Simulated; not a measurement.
# Magnetic state of NaNiO2 from several starts

Does NaNiO2 prefer parallel or opposed moments?

Calculated with an electronic-structure code; PBEsol with U = 6 eV on Ni d; plane-wave spin-polarised DFT, collinear, default PAW files, self-consistent single point.

## Step 1: The structure

It takes space group R-3m (No. 166, trigonal). Conventional cell: a = 2.945 Å, b = 2.945 Å, c = 15.519 Å, α = 90.00°, β = 90.00°, γ = 120.00°. Nearest to Na lie 6 O at 2.33 Å. Ni has 6 O at 1.97 Å nearest. O has 3 Ni at 1.97 Å and 3 Na at 2.33 Å nearest. Farther neighbours and most contacts between anions are not listed.

Coordinates:

```cif
data_structure
_symmetry_space_group_name_H-M 'P 1'
_symmetry_Int_Tables_number 1
_cell_length_a 5.4452
_cell_length_b 5.4452
_cell_length_c 5.4452
_cell_angle_alpha 31.381
_cell_angle_beta 31.381
_cell_angle_gamma 31.381
_cell_volume 38.86
loop_
_atom_site_label
_atom_site_type_symbol
_atom_site_fract_x
_atom_site_fract_y
_atom_site_fract_z
_atom_site_occupancy
Na1 Na 0.50000 0.50000 0.50000 1
Ni2 Ni 0.00000 0.00000 0.00000 1
O3 O 0.26897 0.26897 0.26897 1
O4 O 0.73103 0.73103 0.73103 1
```

## Step 2: Order 1, typed as ferro +

The first start has every moment pointing the same way.

input.yaml

```yaml
crystal:
  lattice:
    - [1.4725919176, 0.85020134, 5.1728483878]
    - [-1.4725919176, 0.85020134, 5.1728483878]
    - [0.0, -1.70040268, 5.1728483878]
  atoms:
    - { symbol: Na, position: [0.5, 0.5, 0.5] }
    - { symbol: Ni, position: [0.0, 0.0, 0.0], spin: 2.0 }
    - { symbol: O, position: [0.26896567, 0.26896567, 0.26896567] }
    - { symbol: O, position: [0.73103433, 0.73103433, 0.73103433] }
magnetization:
  spin_polarized: true
kpoints:
  mp_grid: { grid: [10, 10, 10] }
hamiltonian:
  xc: pbesol
  hubbard:
    sites: [{ species: Ni, l: d, u_eff: 6.0 }]
    projectors: ortho-atomic
scf:
  occupations: { method: fermi_dirac, width: 0.05 }
checkpoint:
  write: ground.run
  compress: false
  write_wavefunctions: false
  write_every: 100000
```

The run is started by

```
$ dft run input.yaml --threads 4 --pin off --max-ram 8192MiB --backend cpu --events-out ev --progress --plain --runs-dir out
```

Numbers of over 12 decimals in the logs are rounded to 6 here.

What it wrote:

```text
basis.fft_grid_basis auto: the FFT boxes are laid along the combinations [[1, 0, -1], [0, 1, -1], [0, 0, 1]] of the cell's own vectors, 2.945, 2.945 and 5.445 Å long. The dense box has 20×20×40 points. Along the cell's own vectors, as sized, it would have 40×40×40, 4.00 times as many. Of the 12 symmetry operations that the crystal satisfies within crystal.symmetry.tolerance (time reversal apart; of a slab, those that [...]
Engine: dft, aarch64-unknown-linux-gnu
Pseudopotentials: kind: paw
Pseudopotential: Na, paw, valence charge 9, recommended cutoff 420 eV (normal), Na.paw
Pseudopotential: Ni, paw, valence charge 18, recommended cutoff 420 eV (normal), Ni.paw
Pseudopotential: O, paw, valence charge 6, recommended cutoff 420 eV (normal), O.paw
Functional definition: PBEsol
  exchange = pbesol_x
  correlation = pbesol_c
Crystal: 4 atoms, lattice volume = 38.858 Å³
Basis set: ecut = 420 eV, 755 PW (Γ), FFT grids on a1−a3, a2−a3, a3
Bands: 25, of which v1, the nominal top of the filled ones, is band 20 counted from 1 (19 counted from 0)
Symmetry: 12 space group operations
Space group: R-3m (ITA 166), of the structure as read, at distance tolerance 3.4e-5 Å
Magnetic group: BNS 166.97 (UNI 1327), of the structure as read, at distance tolerance 3.4e-5 Å
k-points: 116 of 1000
Non-local potential: Na, projectors of the file, l = 0: 3, l = 1: 2, l = 2: 1
Non-local potential: Ni, projectors of the file, l = 0: 3, l = 1: 2, l = 2: 3, l = 3: 1
Non-local potential: O, projectors of the file, l = 0: 2, l = 1: 2, l = 2: 1
PAW form: soft (Blöchl's): semilocal exchange-correlation on the pseudo side does not see the compensation charge
PAW frozen core: Na, regenerated for the run's functional, and the local potential with it (the file was generated under x = pbe(κ = 0.804, μ = 0.219515), c = pbe(β = 0.066725))
PAW frozen core: Ni, regenerated for the run's functional, and the local potential with it (the file was generated under x = pbe(κ = 0.804, μ = 0.219515), c = pbe(β = 0.066725))
PAW frozen core: O, regenerated for the run's functional, and the local potential with it (the file was generated under x = pbe(κ = 0.804, μ = 0.219515), c = pbe(β = 0.066725))
PAW one-centre angular grid: Na, 110 points (default); XC on 64 Gauss nodes
PAW one-centre angular grid: Ni, 590 points (default); XC on 64 Gauss nodes
PAW one-centre angular grid: O, 110 points (default); XC on 64 Gauss nodes
Initial density: superposition of atomic densities (chi_scale 0.1, normalization cell, long waves kept (reshape's long-wave potential 0.11 eV rms))
Starting moments: Σ|m| = 2 μB on 1 of 4 sites
Initial wavefunctions: pseudopotential atomic-orbital guess
Functional: x = pbesol(κ = 0.804, μ = 0.123457), c = pbesol(β = 0.046)
SCF iter   1: F=—  HF=-8401.759117 eV  |F-HF|=—  |Δ(HF+E_count)|=         —  Δρ=2.50e-1 (↑7.50e-2 ↓2.50e-1)  dr2=2.78e1  dr2_m=3.59e0  M=0.946 μB ∫|m|=0.959 μB  β_m=0.30  ethr=3.10e-3  ⟨swp⟩=5.3  Hψ=22379  notcnv=0
preconditioner: auto → Kerker (q_TF=auto, 2.730 Å⁻¹)  [metal: Δε(μ)=0.006 eV  Ē_g=18.017 eV  σ=0.050 eV  W_gap=0.03  n_scr=16 (ndim 8)  ℏωp=32.1 eV  f_vac=0.000  D(μ)=2.07/eV (n_scr^D=22)]
spin=Collinear: Kerker preconditioning applied to the charge; magnetization (m = ρ↑ − ρ↓) channel mixes plain (no charge-response kernel on spin).
SCF iter   2: F=—  HF=-8398.742140 eV  |F-HF|=—  |Δ(HF+E_count)|=    3.02e0  Δρ=5.62e-2 (↑5.62e-2 ↓5.06e-2)  dr2=1.33e0  dr2_m=3.29e-1  M=1.120 μB ∫|m|=1.221 μB  β_m=0.30  ethr=3.10e-3  ⟨swp⟩=3.3  Hψ=14782  notcnv=0  defer=16
SCF iter   3: F=—  HF=-8399.052967 eV  |F-HF|=—  |Δ(HF+E_count)|=   3.11e-1  Δρ=4.30e-2 (↑3.12e-2 ↓4.30e-2)  dr2=6.37e-1  dr2_m=2.32e-1  M=1.000 μB ∫|m|=1.185 μB  β_m=0.30  ethr=3.10e-3  ⟨swp⟩=2.5  Hψ=10636  notcnv=0  defer=159
SCF iter   4: F=—  HF=-8399.291174 eV  |F-HF|=—  |Δ(HF+E_count)|=   2.38e-1  Δρ=1.94e-2 (↑1.58e-2 ↓1.94e-2)  dr2=1.23e-1  dr2_m=8.86e-2  M=1.000 μB ∫|m|=1.250 μB  β_m=1.00  ethr=1.63e-3  ⟨swp⟩=2.7  Hψ=12704  notcnv=0  defer=162
SCF iter   5: F=—  HF=-8399.483018 eV  |F-HF|=—  |Δ(HF+E_count)|=   1.92e-1  Δρ=1.97e-2 (↑1.04e-2 ↓1.97e-2)  dr2=3.69e-1  dr2_m=9.56e-3  M=1.000 μB ∫|m|=1.342 μB  β_m=1.00  ethr=3.17e-4  ⟨swp⟩=2.7  Hψ=11684  notcnv=0  defer=165
SCF iter   6: F=—  HF=-8399.565100 eV  |F-HF|=—  |Δ(HF+E_count)|=   8.21e-2  Δρ=5.32e-3 (↑5.32e-3 ↓5.17e-3)  dr2=5.38e-2  dr2_m=1.76e-3  M=1.000 μB ∫|m|=1.381 μB  β_m=1.00  ethr=3.17e-4  ⟨swp⟩=2.7  Hψ=9968  notcnv=0  defer=166
SCF iter   7: F=—  HF=-8399.621249 eV  |F-HF|=—  |Δ(HF+E_count)|=   5.61e-2  Δρ=1.01e-2 (↑1.01e-2 ↓8.84e-3)  dr2=8.67e-2  dr2_m=1.80e-4  M=1.000 μB ∫|m|=1.390 μB  β_m=0.30  ethr=1.38e-4  ⟨swp⟩=2.5  Hψ=10277  notcnv=0  defer=161
Mixer restart at iter 7: flushing history
spin-set hold released at iteration 7 (site moments contracting): the magnetisation degrees of freedom join the quasi-Newton model from the next iteration; the mixer history was flushed
SCF iter   8: F=—  HF=-8399.649043 eV  |F-HF|=—  |Δ(HF+E_count)|=   2.78e-2  Δρ=3.47e-3 (↑3.47e-3 ↓3.20e-3)  dr2=3.66e-3  dr2_m=2.48e-3  M=1.000 μB ∫|m|=1.430 μB  β_m=0.43  ethr=1.38e-4  ⟨swp⟩=2.1  Hψ=8871  notcnv=0  defer=160
SCF iter   9: F=—  HF=-8399.680311 eV  |F-HF|=—  |Δ(HF+E_count)|=   3.13e-2  Δρ=4.26e-3 (↑4.26e-3 ↓3.62e-3)  dr2=2.92e-3  dr2_m=4.72e-3  M=1.000 μB ∫|m|=1.469 μB  β_m=0.49  ethr=9.38e-6  ⟨swp⟩=2.0  Hψ=10532  notcnv=0  defer=160
SCF iter  10: F=—  HF=-8399.705205 eV  |F-HF|=—  |Δ(HF+E_count)|=   2.49e-2  Δρ=5.64e-3 (↑1.51e-3 ↓5.64e-3)  dr2=8.87e-3  dr2_m=4.38e-3  M=1.000 μB ∫|m|=1.538 μB  β_m=0.86  ethr=7.50e-6  ⟨swp⟩=2.0  Hψ=7891  notcnv=0  defer=160
SCF iter  11: F=—  HF=-8399.711892 eV  |F-HF|=—  |Δ(HF+E_count)|=   6.69e-3  Δρ=1.42e-3 (↑1.42e-3 ↓8.47e-4)  dr2=1.08e-3  dr2_m=7.40e-5  M=1.000 μB ∫|m|=1.621 μB  β_m=0.90  ethr=7.50e-6  ⟨swp⟩=2.0  Hψ=11740  notcnv=0  defer=160
SCF iter  12: F=—  HF=-8399.711779 eV  |F-HF|=—  |Δ(HF+E_count)|=   1.13e-4  Δρ=8.39e-4 (↑4.57e-4 ↓8.39e-4)  dr2=5.95e-4  dr2_m=1.76e-5  M=1.000 μB ∫|m|=1.628 μB  β_m=0.95  ethr=2.77e-6  ⟨swp⟩=2.0  Hψ=9224  notcnv=0  defer=160
SCF iter  13: F=—  HF=-8399.711690 eV  |F-HF|=—  |Δ(HF+E_count)|=   8.96e-5  Δρ=1.71e-4 (↑1.71e-4 ↓1.15e-4)  dr2=6.12e-5  dr2_m=2.34e-6  M=1.000 μB ∫|m|=1.625 μB  β_m=0.98  ethr=1.53e-6  ⟨swp⟩=2.1  Hψ=6858  notcnv=0  defer=160
SCF iter  14: F=—  HF=-8399.711697 eV  |F-HF|=—  |Δ(HF+E_count)|=   7.66e-6  Δρ=3.17e-4 (↑2.36e-4 ↓3.17e-4)  dr2=1.12e-4  dr2_m=7.78e-7  M=1.000 μB ∫|m|=1.623 μB  β_m=0.99  ethr=1.57e-7  ⟨swp⟩=2.0  Hψ=7792  notcnv=0  defer=160
SCF iter  15: F=—  HF=-8399.711678 eV  |F-HF|=—  |Δ(HF+E_count)|=   1.97e-5  Δρ=1.59e-5 (↑1.34e-5 ↓1.59e-5)  dr2=3.25e-7  dr2_m=2.48e-8  M=1.000 μB ∫|m|=1.623 μB  β_m=0.99  ethr=1.57e-7  ⟨swp⟩=2.0  Hψ=7505  notcnv=0  defer=160
SCF iter  16: F=-8399.711678 eV  HF=-8399.711678 eV  |F-HF|=6.41e-9  |Δ(HF+E_count)|=   7.91e-9  Δρ=4.18e-6 (↑3.28e-6 ↓4.18e-6)  dr2=1.42e-8  dr2_m=1.68e-9  M=1.000 μB ∫|m|=1.623 μB  ethr=2.56e-10  ⟨swp⟩=3.0  Hψ=13656  notcnv=0
SCF 1 converged in 16 iterations: F = -8399.711678 eV  dr2 = 1.42e-8
  greatest PAW one-centre occupation: 1.001 electrons in one spin orbital (limit 2), on the Ni atom at site 1 (counted from 0), in its partial waves of l = 1
SCF converged after 16 iterations
Magnetization: 1.0000 μB (20.0000 up, 19.0000 down)
Absolute magnetization: 1.6248 μB (∫|ρ↑−ρ↓|, with the PAW one-centre terms)
Spin contamination: 0.2596 ħ² per cell (⟨S²⟩ above its minimum at these occupations)
Per-site moments (μB) at R_I (Å): [(0.00484421, 0.959595), (1.236885, 0.813489), (-0.136680, 0.813489), (-0.136680, 0.813489)]
Free energy (F): -8399.711678 eV
Harris-Foulkes:  -8399.711678 eV  (|F-HF|=6.41e-9)
Internal energy: -8399.693946 eV  (E = F + TS)
E sigma→0 (E₀):  -8399.702812 eV
Entropy (-TS):   -0.017732 eV (-4.433 meV/atom)
Fermi energy:    9.329340 eV
--- Per-component energies (eV) ---
  E_band       = -593.233482
  E_kinetic    = 747.232596
  E_local      = -6218.129750  (includes V_loc(G=0)·N_el)
  E_nonlocal   = 849.234841
  E_hartree    = 2509.476908
  E_xc         = -267.984774
  E_vxc        = -345.254907  (∫ρ·V_xc dr)
  E_hubbard    = 1.841669  (on-site DFT+U / exact-exchange correction)
  E_vhub       = -21.232119  (the Hubbard potential's part of the band-sum identity)
  E_paw        = -2148.346526  (= ΣΔE_a)
  E_vpaw       = -624.045299  (= ΣTr[D̂ρ^β])
  E_aug_tail   = 0.005464  (compensation charges beyond the density's cutoff)
  E_ewald      = -3873.346932
  E_core_change = 0.322558  (= ΣΔE_core)
  E_smearing   = -0.017732  (= −TS)
  E_closure    = -0.000000  (closes the sum)
  Σ components = -8399.711678   (vs F -8399.711678, Δ=0.00e0)
Occupation matrices written to <dir>
```

Elapsed: 8.4 s, on 4 threads of Arm Neoverse N1, shared host; peak memory 0.48 GiB; 31 s of CPU time.

Site moment by atom:

| atom | site moment (μB) |
| --- | --- |
| Na1 | 0.00 |
| Ni2 | 1.24 |
| O3 | -0.14 |
| O4 | -0.14 |

The run ends ferromagnetic, with moments up to 1.24 μB.

## Step 3: Run 2 (antiferro q=(0,1/2,1/2) +−)

Wavevectors q are in fractions of the reciprocal vectors of the first cell as typed.

Opposed moments come next; the k mesh has the same density, so that energies compare.

To compare like with like, the orbital state of the lowest run so far is carried over.

This order needs a doubled cell of 8 atoms.

input.yaml

```yaml
crystal:
  lattice:
    - [1.4725919176, 0.85020134, 5.1728483878]
    - [-2.9451838352, 1.70040268, 10.3456967756]
    - [-1.4725919176, -0.85020134, 10.3456967756]
  atoms:
    - { symbol: Na, position: [0.5, 0.0, 0.5] }
    - { symbol: Na, position: [0.5, 0.5, 0.5] }
    - { symbol: Ni, position: [0.0, 0.0, 0.0], spin: 2.0 }
    - { symbol: Ni, position: [0.0, 0.5, 0.0], spin: -2.0 }
    - { symbol: O, position: [0.26896567, 0.0, 0.26896567] }
    - { symbol: O, position: [0.26896567, 0.5, 0.26896567] }
    - { symbol: O, position: [0.73103433, 0.0, 0.73103433] }
    - { symbol: O, position: [0.73103433, 0.5, 0.73103433] }
magnetization:
  spin_polarized: true
kpoints:
  mp_grid: { grid: [10, 5, 10] }
hamiltonian:
  xc: pbesol
  hubbard:
    occupation_matrices:
      a1_more:
        matrix:
          - [0.9955, 0.0, 0.0, 0.0, 0.0]
          - [0.0, 0.9279, 0.0, 0.0, 0.0476]
          - [0.0, 0.0, 0.9279, 0.0476, 0.0]
          - [0.0, 0.0, 0.0476, 0.9601, 0.0]
          - [0.0, 0.0476, 0.0, 0.0, 0.9601]
      a1_less:
        matrix:
          - [0.9954, 0.0, 0.0, 0.0, 0.0]
          - [0.0, 0.5544, 0.0, 0.0, 0.353]
          - [0.0, 0.0, 0.5544, 0.353, 0.0]
          - [0.0, 0.0, 0.353, 0.7147, 0.0]
          - [0.0, 0.353, 0.0, 0.0, 0.7147]
    sites:
      - { site: 2, l: d, u_eff: 6.0, starting_ns: [{ spin: up, occupation_matrix: a1_more }, { spin: down, occupation_matrix: a1_less }] }
      - { site: 3, l: d, u_eff: 6.0, starting_ns: [{ spin: up, occupation_matrix: a1_less }, { spin: down, occupation_matrix: a1_more }] }
    projectors: ortho-atomic
scf:
  occupations: { method: fermi_dirac, width: 0.05 }
  lower_state_search: "off"
checkpoint:
  write: ground.run
  compress: false
  write_wavefunctions: false
  write_every: 100000
```

What it wrote:

```text
[...]
Crystal: 8 atoms, lattice volume = 77.717 Å³
Basis set: ecut = 420 eV, 1519 PW (Γ), FFT grids on a1, a2−a3, −2a1+a3
Bands: 50, of which v1, the nominal top of the filled ones, is band 39 counted from 1 (38 counted from 0)
Symmetry: 4 space group operations
[...]
k-points: 156 of 500
[...]
Starting moments: Σ|m| = 4 μB on 2 of 8 sites
Starting magnetic order: antiferromagnet; a translation exchanges its spin sublattices: spin-degenerate at every k-point
[...]
SCF iter   1: F=—  HF=-16804.366546 eV  |F-HF|=—  |Δ(HF+E_count)|=         —  Δρ=1.44e-1 (↑1.44e-1 ↓1.44e-1)  dr2=3.43e1  dr2_m=3.70e0  M=0.000 μB ∫|m|=2.023 μB  β_m=0.30  ethr=3.10e-3  ⟨swp⟩=5.9  Hψ=26873  notcnv=0  defer=10
[...]
SCF iter  18: F=-16799.333998 eV  HF=-16799.333998 eV  |F-HF|=6.57e-8  |Δ(HF+E_count)|=   1.37e-7  Δρ=6.77e-6 (↑6.77e-6 ↓6.77e-6)  dr2=7.46e-8  dr2_m=4.33e-9  M=0.000 μB ∫|m|=3.022 μB  ethr=7.96e-11  ⟨swp⟩=1.0  Hψ=21432  notcnv=0
SCF 1 converged in 18 iterations: F = -16799.333998 eV  dr2 = 7.46e-8
[...]
SCF converged after 18 iterations
Magnetization: 0.0000 μB (39.0000 up, 39.0000 down)
Absolute magnetization: 3.0378 μB (∫|ρ↑−ρ↓|, with the PAW one-centre terms)
[...]
Per-site moments (μB) at R_I (Å): [(0.00341049, 0.959595), (-0.00341049, 0.959595), (1.241389, 0.813489), (-1.241389, 0.813489), (0.012383, 0.813489), (-0.012383, 0.813489), (0.012383, 0.813489), (-0.012383, 0.813489)]
Free energy (F): -16799.333998 eV
[...]
Internal energy: -16799.295306 eV  (E = F + TS)
E sigma→0 (E₀):  -16799.314652 eV
Entropy (-TS):   -0.038691 eV (-4.836 meV/atom)
Fermi energy:    9.366702 eV
[...]
--- Specified on-site occupations, and those of the state reported ---
  electrons in the specified blocks: 16.6102 specified, 16.6136 found
  site 2 (l=d) ↑: largest change of an orbital's occupation 0.0216; electrons 4.7715 specified, 4.7731 found; spectral distance 0.0272
  site 3 (l=d) ↓: largest change of an orbital's occupation 0.0216; electrons 4.7715 specified, 4.7731 found; spectral distance 0.0272
[...]
Occupation matrices written to <dir>
```

Wall time 28 s (4 threads); peak memory 1.1 GiB.

Site moment by atom:

| atom | site moment (μB) |
| --- | --- |
| Na1 | 0.00 |
| Na2 | 0.00 |
| Ni3 | 1.24 |
| Ni4 | -1.24 |
| O5 | 0.01 |
| O6 | -0.01 |
| O7 | 0.01 |
| O8 | -0.01 |

The run ends antiferromagnetic, with moments up to 1.24 μB, 11.2 meV an atom above the first run in free energy.

## Step 4: Start 3: antiferro q=(1/2,1/2,1/2) +−

A self-consistent run from these starting moments shows which magnetic state they lead to.

To compare like with like, the orbital state of the lowest run so far is carried over.

This order needs a doubled cell of 8 atoms.

This run holds the same structure in another cell (a 5.445 → 10.890 Å, b 10.890 → 10.485 Å, α 15.7 → 16.1°, β 27.5 → 15.7°, γ 31.4 → 15.7°).

input.yaml, the sections that differ from step 3:

```yaml
crystal:
  lattice:
    - [2.9451838352, 1.70040268, 10.3456967756]
    - [0.0, 1.70040268, 10.3456967756]
    - [1.4725919176, -0.85020134, 10.3456967756]
  atoms:
    - { symbol: Na, position: [0.75, 0.5, 0.5] }
    - { symbol: Na, position: [0.25, 0.5, 0.5] }
    - { symbol: Ni, position: [0.0, 0.0, 0.0], spin: 2.0 }
    - { symbol: Ni, position: [0.5, 0.0, 0.0], spin: -2.0 }
    - { symbol: O, position: [0.865517165, 0.26896567, 0.26896567] }
    - { symbol: O, position: [0.365517165, 0.26896567, 0.26896567] }
    - { symbol: O, position: [0.634482835, 0.73103433, 0.73103433] }
    - { symbol: O, position: [0.134482835, 0.73103433, 0.73103433] }
kpoints:
  mp_grid: { grid: [5, 10, 10] }
# magnetization, hamiltonian, scf, checkpoint: as in step 3
```

What it wrote:

```text
[...]
Crystal: 8 atoms, lattice volume = 77.717 Å³
Basis set: ecut = 420 eV, 1493 PW (Γ), FFT grids on a1−a3, a2−a3, a3
Bands: 50, of which v1, the nominal top of the filled ones, is band 39 counted from 1 (38 counted from 0)
Symmetry: 12 space group operations
[...]
k-points: 58 of 500
[...]
Starting moments: Σ|m| = 4 μB on 2 of 8 sites
[...]
Free energy (F): -16799.404869 eV
[...]
Internal energy: -16799.362747 eV  (E = F + TS)
E sigma→0 (E₀):  -16799.383808 eV
Entropy (-TS):   -0.042122 eV (-5.265 meV/atom)
Fermi energy:    9.302709 eV
[...]
--- Specified on-site occupations, and those of the state reported ---
  electrons in the specified blocks: 16.6102 specified, 16.6113 found
[...]
Occupation matrices written to <dir>
[key lines of the parts left out:]
SCF converged after 18 iterations
Magnetization: 0.0000 μB (39.0000 up, 39.0000 down)
```

It took 11 s on 4 threads; peak memory 0.64 GiB.

(Part 1 of 2 ends here.)

[Logs and program files are shortened in this print: banners, set-up blocks, solver, clock and traceback lines can be left out without a mark of their own.]

[Logs are printed without paths, hosts, clocks, repeated set-up lines and the standing remarks that a program may print on its own settings, such as how far it seeks lower states.]

[Hosts, paths, dates, database ids (printed as entryN), source tags and the programs' standing remarks are cut or masked in the printed files.]

[Where a cell is said to come from a database of computed structures, the database is the Materials Project.]
